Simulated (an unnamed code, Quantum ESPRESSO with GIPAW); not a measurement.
# Solid-state NMR of BN by GIPAW

Aim: the magnetic shielding tensor of every site in BN and the field gradients at its nuclei.

Calculated with Quantum ESPRESSO with GIPAW 8.0dev (patched build); DFT, PBE, plane-wave PAW (pslibrary 1.0.0 recipes), scalar-relativistic, GIPAW; a patched development version of the program.

Most raw output is cut from this account.

## (1) The structure

Symmetry: R3m, No. 160, trigonal system. The conventional cell has a = 2.512 Å, b = 2.512 Å, c = 12.536 Å, α = 90.00°, β = 90.00°, γ = 120.00°. Nearest to N lie 3 B at 1.45 Å. Nearest to B lie 3 N at 1.45 Å. Farther neighbours and most contacts between anions are not listed.

Coordinates:

```cif
data_structure
_symmetry_space_group_name_H-M 'R3m:H'
_symmetry_Int_Tables_number 160
_cell_length_a 2.5122
_cell_length_b 2.5122
_cell_length_c 12.5357
_cell_angle_alpha 90.000
_cell_angle_beta 90.000
_cell_angle_gamma 120.000
_cell_volume 68.51
loop_
_atom_site_label
_atom_site_type_symbol
_atom_site_symmetry_multiplicity
_atom_site_Wyckoff_symbol
_atom_site_fract_x
_atom_site_fract_y
_atom_site_fract_z
_atom_site_occupancy
N1 N 3 a 0.00000 0.00000 0.33287 1
B1 B 3 a 0.66667 0.33333 0.33289 1
```

The cell is a computed entry of the Materials Project; it need not be the form that is stable at ambient conditions.

This structure had its atoms and cell relaxed beforehand (DFT, PBE, plane-wave PAW, default files (PAW set soft_2), scalar-relativistic, the unnamed code), starting from the database entry, since shieldings follow bond lengths closely.

## (2) The SCF step

The shielding is a linear response of the occupied states, which this run provides. It is converged far beyond what an energy needs, since the response uses the wavefunctions themselves. No empty states are asked for: the response is solved without them. The mesh has a spacing of 0.30 Å⁻¹ at most. The PAW files were made with ld1.x from the pslibrary 1.0.0 recipes, with GIPAW reconstruction switched on.

scf.in

```
&control
  calculation = 'scf'
  prefix = 'x'
  outdir = './tmp/'
  pseudo_dir = './'
/
&system
  ibrav = 0
  nat = 2
  ntyp = 2
  ecutwfc = 55
  ecutrho = 340
  nbnd = 4
/
&electrons
  conv_thr = 1.0d-10
  mixing_beta = 0.7
  electron_maxstep = 100
/
ATOMIC_SPECIES
  N 14.007 N.pbe-n-kjpaw_psl.1.0.0-gipaw.UPF
  B 10.810 B.pbe-n-kjpaw_psl.1.0.0-gipaw.UPF
CELL_PARAMETERS angstrom
  1.25607505 0.72519527 4.17855358
  -1.25607505 0.72519527 4.17855358
  0.00000000 -1.45039054 4.17855358
ATOMIC_POSITIONS crystal
  N 0.66712538 0.66712538 0.66712538
  B 0.00044162 0.00044162 0.00044162
K_POINTS automatic
  10 10 10 0 0 0
```

On the command line:

```sh
$ mpirun -np 2 pw.x -nk 2 -in scf.in > scf.out
```

It converged in 18 cycles to an estimated accuracy of 3e-11 Ry, on 116 irreducible k-points.

## (3) GIPAW: job nmr

A uniform field breaks periodicity, so gipaw.x applies it as a wave of small q and takes the limit. It solves for the first-order states, builds the induced current and gets the field at each nucleus by Biot–Savart; the PAW spheres add what the smooth waves miss near the nuclei. pawproj makes the reconstruction use the PAW data sets' own projectors.

nmr.in

```
&inputgipaw
  job = 'nmr'
  prefix = 'x'
  tmp_dir = './tmp/'
  restart_mode = 'from_scratch'
  verbosity = 'low'
  q_gipaw = 0.01
  spline_ps = .true.
  conv_threshold = 1.0d-14
  use_nmr_macroscopic_shape = .true.
  pawproj(1) = .true.
  pawproj(2) = .true.
/
```

On the command line:

```sh
$ mpirun -np 2 gipaw.x -nk 2 -in nmr.in > nmr.out
```

Hardware: 2 MPI ranks.

The f-sum rule is met to 6.0e-4 of 7.9 (0.008 %). Converged shieldings require that this miss be small, but a small miss does not prove them. gipaw.x warns that with these symmetry operations the susceptibility and the shape term are unreliable; the other terms are not touched.

From the symmetric part of each tensor, with principal values σ11 ≤ σ22 ≤ σ33: σ_iso is their mean, the span is σ33 − σ11 and the skew 3(σ_iso − σ22)/span. (gipaw.x prints an anisotropy in another convention.)

```
site  atom no.  atoms in cell  σ_iso (ppm)  span (ppm)  skew
   N         1              1        110.2       213.2  1.00
   B         2              1         59.5        35.3  1.00
```

The printed totals hold a macroscopic shape term of 7.3 ppm, which is taken off the shieldings here and below (some reference lines add a sphere's term back, as they say). It is the term of a spherical sample, from the valence susceptibility, a rough estimate, since the susceptibility converges slowly and lacks part of the PAW terms, above all in hexagonal and trigonal cells. Differences within the crystal don't depend on it, but shieldings of different compounds can't be compared to better than a few ppm without it.

An axis of order three or more runs through N and B, so two principal values coincide and the skew is ±1. In this run the largest span is that of N (site symmetry 3m), with principal values 39.1, 39.1 and 252.3 ppm.

## (4) Field gradients

11B and 14N have a quadrupole moment, which couples to the field gradient and broadens the lines. The gradient is a property of the ground-state density and needs no response; it is taken from a second code that counts the whole PAW charge. C_Q = eQV_zz/h, with Q = 0.04059 barn for 11B, 0.02044 barn for 14N.

This step: DFT, PBE, plane-wave PAW, default files (PAW set soft_2), scalar-relativistic, field gradients (unnamed code), on the same atoms.

input.yaml

```yaml
crystal:
  lattice:
    - [1.2560750541, 0.7251952706, 4.1785535786]
    - [-1.2560750541, 0.7251952706, 4.1785535786]
    - [0.0, -1.4503905413, 4.1785535786]
  atoms:
    - { symbol: "N", position: [0.6671253791, 0.6671253791, 0.6671253791] }
    - { symbol: B, position: [0.0004416209, 0.0004416209, 0.0004416209] }
kpoints:
  mp_grid: { grid: [10, 10, 10] }
scf:
  occupations: { method: fixed }
hamiltonian:
  xc: pbe
output:
  forces: false
  stress: false
  efg: { quadrupole_moments_barn: { "N": 0.02044, B: 0.04059 } }
  write_density: true
  write_potential: true
  elf: true
  volumetric_format: npy
```

On the command line:

```sh
$ dft run input.yaml --threads 2 --pin off --max-ram 4096MiB --backend cpu --events-out ev --progress --plain --runs-dir out
```

Run time: 1.7 s. Hardware: 2 threads; peak memory 0.29 GiB.

The same from gipaw.x, job efg, which warns that it leaves out the neighbours' augmentation charge. V_zz in 10²¹ V/m²:

```
site  unnamed  gipaw.x  η_Q, first  η_Q, second
   N  -0.312    0.152        0.00         0.00
   B   2.777    3.212        0.00         0.00
```

Among gradients over 0.05 the ratio is farthest from one on N, even in sign; the first column is used below.

Among nuclei of half-integer spin the second-order effect is largest for 11B on B (spin 3/2, C_Q 2.73 MHz): at 9.4 T it moves the centre of gravity of the MAS line by -11 ppm from δ_iso, and by a quarter of that at twice the field, by δ_Q = −(3/40)(C_Q/ν0)²(1 + η²/3)[I(I+1) − 3/4]/[I²(2I−1)²] × 10⁶ ppm with ν0 = 128.4 MHz.

## (5) Sites, surroundings and shifts

Covalently bonded atoms count as neighbours within 1.18 times the sum of their radii. Otherwise a cation's neighbours lie within 1.2 times its shortest bond (1.3 for large cations, each anion's radius taken off where they differ), and an anion's are the cations that count it.

```
site  atom no.  atoms in cell  surroundings  bonds (Å)  σ_iso (ppm)  C_Q (MHz)   η_Q
   N         1              1   bound to B3      1.450        110.2      -0.15  0.00
   B         2              1           BN3      1.450         59.5       2.73  0.00
```

Simulated spectrum: 11B fast MAS, 16.4 T (224.1 MHz), central transition to second order, lines broadened by 0.5 ppm; the axis counts ppm from the isotropic position of B, as −Δσ; rigid lattice, with dipolar and J couplings and satellite transitions left out.

offset (ppm), intensity and a bar:
```
     1.00       0.00 
     0.61       0.00 
     0.22       0.01 
    -0.17       0.01 
    -0.53       0.02 #
    -0.92       0.12 ####
    -1.31       0.83 #########################
    -1.49       1.00 ##############################
    -1.67       0.88 ###########################
    -2.06       0.61 ##################
    -2.45       0.51 ###############
    -2.81       0.46 ##############
    -3.20       0.44 #############
    -3.59       0.42 #############
    -3.98       0.42 #############
    -4.34       0.43 #############
    -4.73       0.47 ##############
    -5.12       0.55 ################
    -5.48       0.74 ######################
    -5.63       0.79 ########################
    -5.87       0.54 ################
    -6.26       0.13 ####
    -6.61       0.09 ###
    -7.00       0.08 ##
    -7.39       0.07 ##
    -7.78       0.07 ##
    -8.14       0.06 ##
    -8.53       0.06 ##
    -8.92       0.05 ##
    -9.28       0.02 #
    -9.67       0.00 
   -10.06       0.00 
   -10.42       0.00 
   -10.81       0.00 
   -11.20       0.00 
   -11.56       0.00
```

Most prominent maxima (ppm: height): -1.49: 1.00, -5.63: 0.79.

Simulated spectrum: 15N MAS at 15 kHz, 18.8 T (81.2 MHz), lines broadened by 1 ppm; the axis counts ppm from the isotropic position of N, as −Δσ; rigid lattice, with dipolar and J couplings left out. Its lines over 1.5 % of the strongest:

```
offset (ppm)  area
       184.8  0.05
         0.0  1.00
      -184.8  0.04
```

Spinning sidebands lie 184.8 ppm apart.

## (6) Other settings and structures

Each row names what was changed: the structure as given shows what the relaxation did; another functional shows how far the paramagnetic term hangs on the exchange-correlation form; another mesh tests the sampling of the zone; another cutoff tests the basis.

Changes of σ_iso (ppm) against the run above (PBE, cutoffs 55 and 340 Ry, mesh 10×10×10).

```
                           run  f-sum miss     N     B
            structure as given      5.0e-4  -2.7  -1.0
                        PBEsol      6.0e-4  -1.6  +0.0
                          BLYP      6.0e-4  -2.3  -2.0
mesh 7×7×7 (coarse on purpose)      0.0067  +0.0  +0.0
         cutoffs 70 and 420 Ry      4.0e-4  -0.0  +0.3
```

The largest move is -2.7 ppm, on N, from structure as given.

## (7) Results

```json
{"11B shielding without shape term": "59.5 ppm", "11B size of C_Q": "2.73 MHz", "15N shielding without shape term": "110.2 ppm", "14N size of C_Q": "0.15 MHz"}
```

11B has one site (BN3), with isotropic shielding 59.5 ppm (shape term left out) and C_Q 2.73 MHz. A shift needs a reference, δ = σ_ref − σ, fixed on measured compounds; for 11B of this kind at this level too few were at hand, or they scattered too widely about a line, so none is given. Going to cutoffs 70 and 420 Ry changes no isotropic shielding by more than 0.28 ppm, so the main run is converged in that respect. A finer mesh was not carried through on these files. The run with mesh 7×7×7 is off by 0.0031 ppm on B, and by 0.023 ppm at most. The largest change with the functional is 2.3 ppm in absolute shielding; part of that drops out once each functional has its own reference line. This build of gipaw.x prints that it is not audited and that its numbers are no references by themselves. It also reports spline_ps as false although the input sets it; why was not traced.

[Logs are printed without paths, hosts, clocks, repeated set-up lines and the standing remarks that a program may print on its own settings, such as how far it seeks lower states.]

[Hosts, paths, dates, database ids (printed as entryN), source tags and the programs' standing remarks are cut or masked in the printed files.]

[Where no reference line passes its bar on scatter, no shift is given, so a measured shift of this compound may stand uncompared.]
